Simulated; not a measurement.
## P_Si (−1) in a 108-atom cell of SiC (P6_3mc)

One charge state (−1) of a substitutional impurity in SiC (P6_3mc), run in a cell of 108 host atoms with 1 Si taken out and 1 P put in.

Program: an electronic-structure code. Level of theory: plane-wave PAW DFT, r2SCAN and HSE06; relaxation and single points of a defect supercell at fixed charge in a uniform background. Results are calculated unless marked as measured.

### 1. The starting structure

The cell holds 108 atoms: 53 Si, 54 C and 1 P. Cell: a = 9.236 Å, b = 9.236 Å, c = 15.108 Å, α = 90.0°, β = 90.0°, γ = 120.0°. It derives from SiC (space group P6_3mc). Nearest the centre at fractional (0.667, 0.667, 0.500): P101 at 0.00 Å, C71 at 1.89 Å, C107 at 1.89 Å, C59 at 1.89 Å, C104 at 1.89 Å, Si77 at 3.08 Å, Si53 at 3.08 Å, Si5 at 3.08 Å. The cell carries charge −1.

Screening for the image-charge correction: ε∞ = (7.09, 7.09, 7.35), ε0 = (10.43, 10.43, 10.95), computed on the host (DFPT, PBEsol, on the r2SCAN cell), and a cell off the functional's own equilibrium shifts the ionic part.

The cell's shortest repeat is 9.2 Å.

### 2. Relaxing the atoms, r2SCAN

Random displacements of about 0.05 Å break the site symmetry at the start, so that the relaxation can reach a distorted minimum if there is one. Forces are taken at one point at (¼, ¼, ¼). The cell holds 1 electron more than the neutral one, with a uniform background that keeps it neutral on the whole.

Input file qm1.relax/input.yaml:

```yaml
crystal:
  lattice:
    - [3.07866498, 0.0, 0.0]
    - [-1.53933249, 2.66620208, 0.0]
    - [0.0, 0.0, 15.1078644]
  atoms:
    - { symbol: Si, position: [0.333333, 0.666667, 0.832985] }
    - { symbol: Si, position: [0.666667, 0.333333, 0.332985] }
    - { symbol: Si, position: [0.666667, 0.333333, 0.666501] }
    - { symbol: Si, position: [0.333333, 0.666667, 0.166501] }
    - { symbol: Si, position: [0.0, 0.0, 0.499722] }
    - { symbol: Si, position: [0.0, 0.0, 0.999722] }
    - { symbol: C, position: [0.0, 0.0, 0.874367] }
    - { symbol: C, position: [0.0, 0.0, 0.374367] }
    - { symbol: C, position: [0.333333, 0.666667, 0.707997] }
    - { symbol: C, position: [0.666667, 0.333333, 0.207997] }
    - { symbol: C, position: [0.666667, 0.333333, 0.541528] }
    - { symbol: C, position: [0.333333, 0.666667, 0.041528] }
  supercell: [3, 3, 1]
  defects: [{ substitution: { at: 100, symbol: P } }]
total_charge: -1
basis:
  ecutwfc: 500
  xc_grid: 2
hamiltonian:
  xc: r2scan
  pseudopotentials: { kind: paw, paw: { folder: soft_1 } }
kpoints:
  mp_grid: { grid: [1, 1, 1], shift: [0.25, 0.25, 0.25] }
scf:
  occupations: { method: fixed }
  max_iter: 100
output:
  forces: true
  charged_corrections:
    epsilon: [7.09, 7.09, 7.35]
    static_epsilon: [10.43, 10.43, 10.95]
    defect_position: [0.666667, 0.666667, 0.499722]
relax:
  f_tol: 0.02
  max_steps: 60
  random_displacement: { amplitude: 0.05, seed: 7287 }
checkpoint:
  write: "../qm1.relax.run"
  compress: false
  write_wavefunctions: true
  write_every: 100000
```

Started as:

```bash
dft run input.yaml --threads 8 --pin off --max-ram 18841MiB --backend cpu --events-out ev --progress --plain --runs-dir out
```

Numbers of over 12 decimals in the logs are rounded to 6 here.

The program printed:

```text
[... repeated set-up lines and file paths are left out, and long positions are rounded to six places ...]
Engine: dft, aarch64-unknown-linux-gnu
Pseudopotentials: kind: paw
Pseudopotential: Si, paw, valence charge 4, recommended cutoff 500 eV (meta_gga), soft_1/Si.paw
Pseudopotential: C, paw, valence charge 4, recommended cutoff 500 eV (meta_gga), soft_1/C.paw
Pseudopotential: P, paw, valence charge 5, recommended cutoff 500 eV (meta_gga), soft_1/P.paw
Functional definition: r2SCAN
  parameter k0 = 0.174
  parameter k1 = 0.065
  parameter a1 = 4.9479
  exchange = r2scan_x(k0 = k0, k1 = k1, a1 = a1)
  correlation = r2scan_c
Crystal: 108 atoms, lattice volume = 1116.095 Å³
Basis set: ecut = 500 eV, 28399 PW (Γ), exchange–correlation on 144×144×240 points (8 copies of the dense FFT grid, shifted against one another)
Bands: 325, of which v1, the nominal top of the filled ones, is band 217 counted from 1 (216 counted from 0)
Symmetry: 1 space group operations
k-points: 1
Non-local potential: Si, projectors of the file, l = 0: 2, l = 1: 2, l = 2: 1
Non-local potential: C, projectors of the file, l = 0: 2, l = 1: 2, l = 2: 1
Non-local potential: P, projectors of the file, l = 0: 2, l = 1: 2, l = 2: 1
PAW form: soft (Blöchl's): semilocal exchange-correlation on the pseudo side does not see the compensation charge
PAW frozen core: Si, regenerated for the run's functional (the file was generated under x = pbe(κ = 0.804, μ = 0.219515), c = pbe(β = 0.066725))
PAW frozen core: C, regenerated for the run's functional (the file was generated under x = pbe(κ = 0.804, μ = 0.219515), c = pbe(β = 0.066725))
PAW frozen core: P, regenerated for the run's functional (the file was generated under x = pbe(κ = 0.804, μ = 0.219515), c = pbe(β = 0.066725))
PAW one-centre angular grid: Si, 302 points (default); XC on 160 Gauss nodes
PAW one-centre angular grid: C, 302 points (default); XC on 219 of its mesh's 2255 points in the sphere
PAW one-centre angular grid: P, 302 points (default); XC on 160 Gauss nodes
Initial density: superposition of atomic densities (chi_scale 0.1, normalization cell, long waves kept (reshape's long-wave potential 0.13 eV rms))
Initial wavefunctions: pseudopotential atomic-orbital guess
Functional: x = r2scan, c = r2scan; τ floored in thin density (d = 2e-4 eV/Å³)
SCF iter   1: F=—  HF=-48295.394028 eV  |F-HF|=—  |Δ(HF+E_count)|=         —  Δρ=1.31e-1  dr2=2.39e2  dr2_τ=2.72e1  ethr=3.10e-3  ⟨swp⟩=5.0  Hψ=1114  notcnv=0  defer=104
preconditioner: auto → Resta (q_TF=auto, 2.331 Å⁻¹)  ε∞=3.9  [insulator: Δε(μ)=0.043 eV  Ē_g=13.663 eV  n_scr=244 (ndim 8)  ℏωp=23.2 eV  f_vac=0.000  ε∞_Penn≈3.9]
SCF iter   2: F=—  HF=-48236.798579 eV  |F-HF|=—  |Δ(HF+E_count)|=    5.86e1  Δρ=4.85e-2  dr2=2.65e1  dr2_τ=2.68e0  ethr=3.10e-3  ⟨swp⟩=3.0  Hψ=677  notcnv=0  defer=105
SCF iter   3: F=—  HF=-48238.470474 eV  |F-HF|=—  |Δ(HF+E_count)|=    1.67e0  Δρ=1.96e-2  dr2=9.19e0  dr2_τ=9.46e-2  ethr=3.10e-3  ⟨swp⟩=3.0  Hψ=505  notcnv=0  defer=104
SCF iter   4: F=—  HF=-48238.570610 eV  |F-HF|=—  |Δ(HF+E_count)|=   1.00e-1  Δρ=9.60e-3  dr2=3.74e0  dr2_τ=3.98e-2  ethr=2.12e-3  ⟨swp⟩=4.0  Hψ=646  notcnv=0  defer=104
SCF iter   5: F=—  HF=-48238.414470 eV  |F-HF|=—  |Δ(HF+E_count)|=   1.56e-1  Δρ=4.56e-3  dr2=1.54e0  dr2_τ=2.74e-3  ethr=8.62e-4  ⟨swp⟩=2.0  Hψ=224  notcnv=0  defer=106
SCF iter   6: F=—  HF=-48238.323283 eV  |F-HF|=—  |Δ(HF+E_count)|=   9.12e-2  Δρ=1.36e-3  dr2=4.13e-2  dr2_τ=3.83e-4  ethr=3.56e-4  ⟨swp⟩=3.0  Hψ=231  notcnv=0  defer=106
SCF iter   7: F=—  HF=-48238.330760 eV  |F-HF|=—  |Δ(HF+E_count)|=   7.48e-3  Δρ=9.97e-4  dr2=1.21e-1  dr2_τ=1.98e-4  ethr=9.52e-6  ⟨swp⟩=3.0  Hψ=450  notcnv=0  defer=106
SCF iter   8: F=—  HF=-48238.337735 eV  |F-HF|=—  |Δ(HF+E_count)|=   6.97e-3  Δρ=1.32e-3  dr2=1.96e-1  dr2_τ=4.11e-4  ethr=9.52e-6  ⟨swp⟩=4.0  Hψ=307  notcnv=0  defer=106
SCF iter   9: F=—  HF=-48238.331529 eV  |F-HF|=—  |Δ(HF+E_count)|=   6.21e-3  Δρ=8.61e-4  dr2=8.78e-2  dr2_τ=3.42e-5  ethr=9.52e-6  ⟨swp⟩=1.0  Hψ=221  notcnv=0  defer=106
SCF iter  10: F=—  HF=-48238.329107 eV  |F-HF|=—  |Δ(HF+E_count)|=   2.42e-3  Δρ=4.34e-4  dr2=2.39e-2  dr2_τ=2.20e-5  ethr=9.52e-6  ⟨swp⟩=2.0  Hψ=222  notcnv=0  defer=106
SCF iter  11: F=—  HF=-48238.328385 eV  |F-HF|=—  |Δ(HF+E_count)|=   7.22e-4  Δρ=4.37e-5  dr2=4.41e-5  dr2_τ=2.92e-6  ethr=5.50e-6  ⟨swp⟩=1.0  Hψ=221  notcnv=0  defer=105
SCF iter  12: F=—  HF=-48238.327941 eV  |F-HF|=—  |Δ(HF+E_count)|=   4.45e-4  Δρ=3.28e-5  dr2=2.35e-5  dr2_τ=9.18e-7  ethr=2.30e-9  ⟨swp⟩=6.0  Hψ=1268  notcnv=0
SCF iter  13: F=—  HF=-48238.327940 eV  |F-HF|=—  |Δ(HF+E_count)|=   1.07e-6  Δρ=1.99e-5  dr2=3.85e-5  dr2_τ=7.68e-8  ethr=5.41e-9  ⟨swp⟩=2.0  Hψ=384  notcnv=0  defer=105
SCF iter  14: F=-48238.327935 eV  HF=-48238.327939 eV  |F-HF|=4.10e-6  |Δ(HF+E_count)|=   8.58e-7  Δρ=7.32e-6  dr2=4.75e-6  dr2_τ=1.15e-8  ethr=2.30e-9  ⟨swp⟩=3.0  Hψ=931  notcnv=0
SCF 1 converged in 14 iterations: F = -48238.327935 eV  dr2 = 4.75e-6
  greatest PAW one-centre occupation: 0.746 electrons in one spin orbital (limit 2), on the P atom at site 100 (counted from 0), in its partial waves of l = 0
relax step   1: F+E_penalty+E_count = -48238.32793492 eV  Δ(F+E_penalty+E_count) = +0.000e0 eV  max|allowed force component| = 1.988e0 eV/Å  Δτ_max = 0.0000 Å  (14 SCF iters, dr2 threshold 1.00e-5 eV, accepted)
[... the SCF cycles and remarks between the steps are left out from here to the last step ...]
relax step   2: F+E_penalty+E_count = -48240.97228554 eV  Δ(F+E_penalty+E_count) = -2.644e0 eV  max|allowed force component| = 1.262e0 eV/Å  Δτ_max = 0.0784 Å  (6 SCF iters, dr2 threshold 1.00e-4 eV, accepted)
relax step   3: F+E_penalty+E_count = -48241.82490652 eV  Δ(F+E_penalty+E_count) = -8.526e-1 eV  max|allowed force component| = 1.909e-1 eV/Å  Δτ_max = 0.0497 Å  (6 SCF iters, dr2 threshold 9.95e-5 eV, accepted)
relax step   4: F+E_penalty+E_count = -48241.82482647 eV  Δ(F+E_penalty+E_count) = +8.005e-5 eV  max|allowed force component| = 3.398e-1 eV/Å  Δτ_max = 0.0449 Å  (7 SCF iters, dr2 threshold 2.28e-6 eV, rejected (line search))
relax step   5: F+E_penalty+E_count = -48241.82491256 eV  Δ(F+E_penalty+E_count) = -6.043e-6 eV  max|allowed force component| = 1.913e-1 eV/Å  Δτ_max = 0.0000 Å  (8 SCF iters, accepted)
relax step   6: F+E_penalty+E_count = -48241.82484058 eV  Δ(F+E_penalty+E_count) = +7.199e-5 eV  max|allowed force component| = 3.384e-1 eV/Å  Δτ_max = 0.0449 Å  (7 SCF iters, dr2 threshold 2.29e-6 eV, rejected (line search))
relax step   7: F+E_penalty+E_count = -48241.84680527 eV  Δ(F+E_penalty+E_count) = -2.189e-2 eV  max|allowed force component| = 8.686e-2 eV/Å  Δτ_max = 0.0190 Å  (7 SCF iters, accepted)
relax step   8: F+E_penalty+E_count = -48241.84925060 eV  Δ(F+E_penalty+E_count) = -2.445e-3 eV  max|allowed force component| = 8.558e-2 eV/Å  Δτ_max = 0.0074 Å  (6 SCF iters, dr2 threshold 1.56e-6 eV, accepted)
relax step   9: F+E_penalty+E_count = -48241.84402524 eV  Δ(F+E_penalty+E_count) = +5.225e-3 eV  max|allowed force component| = 8.975e-2 eV/Å  Δτ_max = 0.0227 Å  (6 SCF iters, dr2 threshold 1.51e-6 eV, rejected (line search))
SCF iter   1: F=—  HF=-48241.853458 eV  |F-HF|=—  |Δ(HF+E_count)|=         —  Δρ=1.17e-3  dr2=1.46e-2  dr2_τ=1.88e-2  ethr=3.52e-5  ⟨swp⟩=5.0  Hψ=622  notcnv=0  defer=106
SCF iter   2: F=—  HF=-48241.852466 eV  |F-HF|=—  |Δ(HF+E_count)|=   9.92e-4  Δρ=6.74e-4  dr2=4.54e-3  dr2_τ=2.38e-5  ethr=3.35e-6  ⟨swp⟩=2.0  Hψ=506  notcnv=0  defer=106
SCF iter   3: F=—  HF=-48241.851640 eV  |F-HF|=—  |Δ(HF+E_count)|=   8.25e-4  Δρ=9.74e-5  dr2=8.71e-4  dr2_τ=5.44e-6  ethr=1.05e-6  ⟨swp⟩=2.0  Hψ=428  notcnv=0  defer=106
SCF iter   4: F=—  HF=-48241.851579 eV  |F-HF|=—  |Δ(HF+E_count)|=   6.13e-5  Δρ=6.27e-5  dr2=7.71e-5  dr2_τ=9.65e-7  ethr=2.01e-7  ⟨swp⟩=2.0  Hψ=295  notcnv=0  defer=105
SCF iter   5: F=—  HF=-48241.851150 eV  |F-HF|=—  |Δ(HF+E_count)|=   4.29e-4  Δρ=1.88e-5  dr2=4.63e-6  dr2_τ=1.28e-7  ethr=1.78e-8  ⟨swp⟩=2.0  Hψ=346  notcnv=0  defer=105
SCF iter   6: F=—  HF=-48241.851151 eV  |F-HF|=—  |Δ(HF+E_count)|=   8.32e-7  Δρ=5.07e-6  dr2=4.00e-7  dr2_τ=1.29e-8  ethr=1.07e-9  ⟨swp⟩=3.0  Hψ=385  notcnv=0  defer=105
SCF iter   7: F=-48241.851151 eV  HF=-48241.851151 eV  |F-HF|=1.45e-9  |Δ(HF+E_count)|=   1.07e-8  Δρ=1.36e-6  dr2=1.48e-8  dr2_τ=3.82e-10  ethr=2.30e-11  ⟨swp⟩=4.0  Hψ=968  notcnv=0
SCF 10 converged in 7 iterations: F = -48241.851151 eV  dr2 = 1.48e-8
relax step  10: F+E_penalty+E_count = -48241.85115093 eV  Δ(F+E_penalty+E_count) = -1.900e-3 eV  max|allowed force component| = 9.170e-3 eV/Å  Δτ_max = 0.0084 Å  (7 SCF iters, accepted)
NSCF: frozen V_eff on 1 k-points
the band table was solved once a step of the walk had ended and its energy, with any forces and stress, was formed, with the checks that follow a solve (1749 applications of the Hamiltonian). They found nothing against the state; [...]
iter 1 solved again at ethr=3.41e-12 eV; its pass at ethr=3.10e-3 eV (dr2=1.48e-8 eV) is discarded
SCF iter   1: F=—  HF=-48241.851151 eV  |F-HF|=—  |Δ(HF+E_count)|=         —  Δρ=1.36e-6  dr2=1.48e-8  dr2_τ=3.83e-10  ethr=3.41e-12  ⟨swp⟩=1.0  Hψ=903  notcnv=0
SCF iter   2: F=-48241.851151 eV  HF=-48241.851151 eV  |F-HF|=1.36e-9  |Δ(HF+E_count)|=   2.15e-9  Δρ=8.03e-7  dr2=4.76e-9  dr2_τ=8.32e-11  ethr=3.41e-12  ⟨swp⟩=3.0  Hψ=674  notcnv=0
SCF 11 converged in 2 iterations: F = -48241.851151 eV  dr2 = 4.76e-9
NSCF: frozen V_eff on 1 k-points
the band table was solved once a step of the walk had ended and its energy, with any forces and stress, was formed, with the checks that follow a solve (1049 applications of the Hamiltonian). They found nothing against the state; [...]
SCF converged after 2 iterations
Free energy (F): -48241.851151 eV
Harris-Foulkes:  -48241.851151 eV  (|F-HF|=1.36e-9)
Internal energy: -48241.851151 eV  (E = F + TS)
E sigma→0 (E₀):  -48241.851151 eV
Fermi energy:    12.113619 eV
--- Per-component energies (eV) ---
  E_band       = 1372.926475
  E_kinetic    = 7251.355354
  E_local      = -5149.522573  (includes V_loc(G=0)·N_el)
  E_nonlocal   = 2389.041193
  E_hartree    = 1742.678106
  E_xc         = -5502.770836
  E_vxc        = -6391.199827  (∫ρ·V_xc dr)
  E_paw        = -33521.608944  (= ΣΔE_a)
  E_vpaw       = -510.296960  (= ΣTr[D̂ρ^β])
  E_aug_tail   = 0.000786  (compensation charges beyond the density's cutoff)
  E_vtau       = 298.192320  (kinetic-family band-sum trace: ∫τ·v_τ [+ j·A + Jᵃ·Aᵃ] dr)
  E_ewald      = -15445.544650
  E_core_change = -5.479586  (= ΣΔE_core)
  E_smearing   = -0.000000  (= −TS)
  E_closure    = -0.000000  (closes the sum)
  E_deformation_potential = -18.074093  (in the stress; not in F)
  Σ components = -48241.851151   (vs F -48241.851151, Δ=0.00e0)
--- Forces (eV/Å), atoms counted from 1 ---
  atom   1  Si     0.00059858    -0.00081186    -0.00170131
  atom   2  Si    -0.00183289    -0.00176020     0.00129201
  [... 2 atoms left out ...]
  atom   5  Si    -0.00060367    -0.00024994    -0.00390458
  [... 47 atoms left out ...]
  atom  53  Si    -0.00138158     0.00058062    -0.00171857
  [... 5 atoms left out ...]
  atom  59  C      0.00059013    -0.00107336    -0.00034678
  [... 5 atoms left out ...]
  atom  65  Si    -0.00299845    -0.00248032    -0.00141325
  [... 5 atoms left out ...]
  atom  71  C      0.00533981    -0.00457044    -0.00350063
  [... 5 atoms left out ...]
  atom  77  Si    -0.00039640     0.00175543    -0.00410968
  [... 11 atoms left out ...]
  atom  89  Si    -0.00176890     0.00227357    -0.00367737
  [... 11 atoms left out ...]
  atom 101  P     -0.00912102     0.00124712    -0.00321134
  [... 2 atoms left out ...]
  atom 104  C      0.00456912     0.00278572    -0.00441241
  [... 2 atoms left out ...]
  atom 107  C      0.00414113    -0.00030693    -0.00081616
  [... 1 atom left out ...]
  max |Σ_I F_I| component: 8.44e-2 eV/Å
--- Charged-cell corrections in eV (Makov–Payne, q = -1.000 e, ε = [10.430, 10.430, 10.950]) ---
  F (periodic)     = -48241.851151  (uncorrected; the corrections below are reported, never added to it)
  E_corr1          = +0.166523  (monopole, q²α_M/2ε̄L, of the cell on which ε is isotropic)
  F Makov-Payne    = -48241.684628  (F + E_corr1; no measured alignment; for a localised charge, not one spread in a band: unchecked)
  no potential alignment in this run, which stands beside a crystal: run the host's input off dft write-host-input, and read the two finished runs by dft place-levels (neither reads a slab, a wire or a sheet, whose cell leaves a vacuum)
--- Band table (eV) ---
  k-point 0: bands = ["-6.9808", "-6.3009", "-6.0924", "-5.9445", [... 317 left out ...] "18.0579", "18.1012", "18.1316", "18.1710"]
--- Relaxed structure (10 steps of the walk, 7 accepted, 0 SCFs on fresh bases) ---
  F+E_penalty+E_count = -48241.85115093 eV   max|allowed force component| = 9.170e-3 eV/Å
  atoms:
    - { symbol: Si, position: [0.110318, 0.218359, 0.832774] }
    - { symbol: Si, position: [0.224817, 0.116552, 0.332648] }
    [... 2 atoms left out ...]
    - { symbol: Si, position: [0.000731, 0.004278, 0.499164] }
    [... 47 atoms left out ...]
    - { symbol: Si, position: [0.332361, 0.335981, 0.499230] }
    [... 5 atoms left out ...]
    - { symbol: C, position: [0.559511, 0.452563, 0.540724] }
    [... 5 atoms left out ...]
    - { symbol: Si, position: [0.332310, 0.666969, 0.499285] }
    [... 5 atoms left out ...]
    - { symbol: C, position: [0.559024, 0.775639, 0.540582] }
    [... 5 atoms left out ...]
    - { symbol: Si, position: [0.669268, 0.003911, 0.499255] }
    [... 11 atoms left out ...]
    - { symbol: Si, position: [0.669415, 0.335662, 0.499596] }
    [... 11 atoms left out ...]
    - { symbol: P, position: [0.667605, 0.669635, 0.499868] }
    [... 2 atoms left out ...]
    - { symbol: C, position: [0.669558, 0.673540, 0.378546] }
    [... 2 atoms left out ...]
    - { symbol: C, position: [0.882793, 0.775592, 0.540446] }
    [... 1 atom left out ...]
```

It took 2.4 min on 8 threads of Arm Neoverse V2, shared host; peak memory 3.1 GiB.

Step by step:

| step | energy less that of the first step (eV) | largest force component (eV/Å) |
| --- | --- | --- |
| 1 | 0.0000 | 1.9878 |
| 2 | -2.6444 | 1.2618 |
| 3 | -3.4970 | 0.1909 |
| 4 | -3.4969 | 0.3398 |
| 5 | -3.4970 | 0.1913 |
| 6 | -3.4969 | 0.3384 |
| 7 | -3.5189 | 0.0869 |
| 8 | -3.5213 | 0.0856 |
| 9 | -3.5161 | 0.0897 |
| 10 | -3.5232 | 0.0092 |

Relaxation steps 4, 6, 9 were tried and not accepted.

The atoms that moved most (Å, from the sites as typed, ahead of the random displacement, the mean shift of all atoms taken out):

| atom | dx | dy | dz | length |
| --- | --- | --- | --- | --- |
| C104 | -0.009 | 0.051 | 0.062 | 0.081 |
| C59 | -0.005 | 0.061 | -0.013 | 0.063 |
| C107 | -0.050 | -0.021 | -0.018 | 0.057 |
| Si62 | -0.019 | 0.048 | 0.003 | 0.052 |
| C8 | -0.009 | 0.051 | 0.001 | 0.052 |
| C80 | -0.008 | 0.050 | 0.002 | 0.051 |
| Si98 | 0.005 | 0.049 | 0.004 | 0.049 |
| C56 | -0.012 | 0.048 | 0.001 | 0.049 |

The largest force component ends at 0.0092 eV/Å, within the tolerance of 0.02 eV/Å. The energy fell by 3.52 eV, counted from the randomly displaced start.

Neighbours of P101 at the end:

| atom | distance (Å) |
| --- | --- |
| C71 | 1.823 |
| C107 | 1.827 |
| C104 | 1.833 |
| C59 | 1.843 |
| Si63 | 3.076 |
| Si77 | 3.080 |
| Si50 | 3.080 |
| Si5 | 3.084 |
| Si65 | 3.085 |
| Si53 | 3.089 |
| Si99 | 3.089 |
| Si29 | 3.091 |
| Si89 | 3.093 |
| Si62 | 3.095 |
| Si98 | 3.096 |
| Si51 | 3.114 |

(Part 1 of 2 ends here.)

[Logs are printed without paths, hosts, clocks, repeated set-up lines and the standing remarks that a program may print on its own settings, such as how far it seeks lower states.]

[Hosts, paths, dates, database ids (printed as entryN), source tags and the programs' standing remarks are cut or masked in the printed files.]

[A defect's name tells the site on which it was built; relaxed atoms can leave that site.]

[For some hosts the program warned that the k-mesh of the response run may be too coarse for force constants and the static dielectric constant; such warnings are not shown here.]
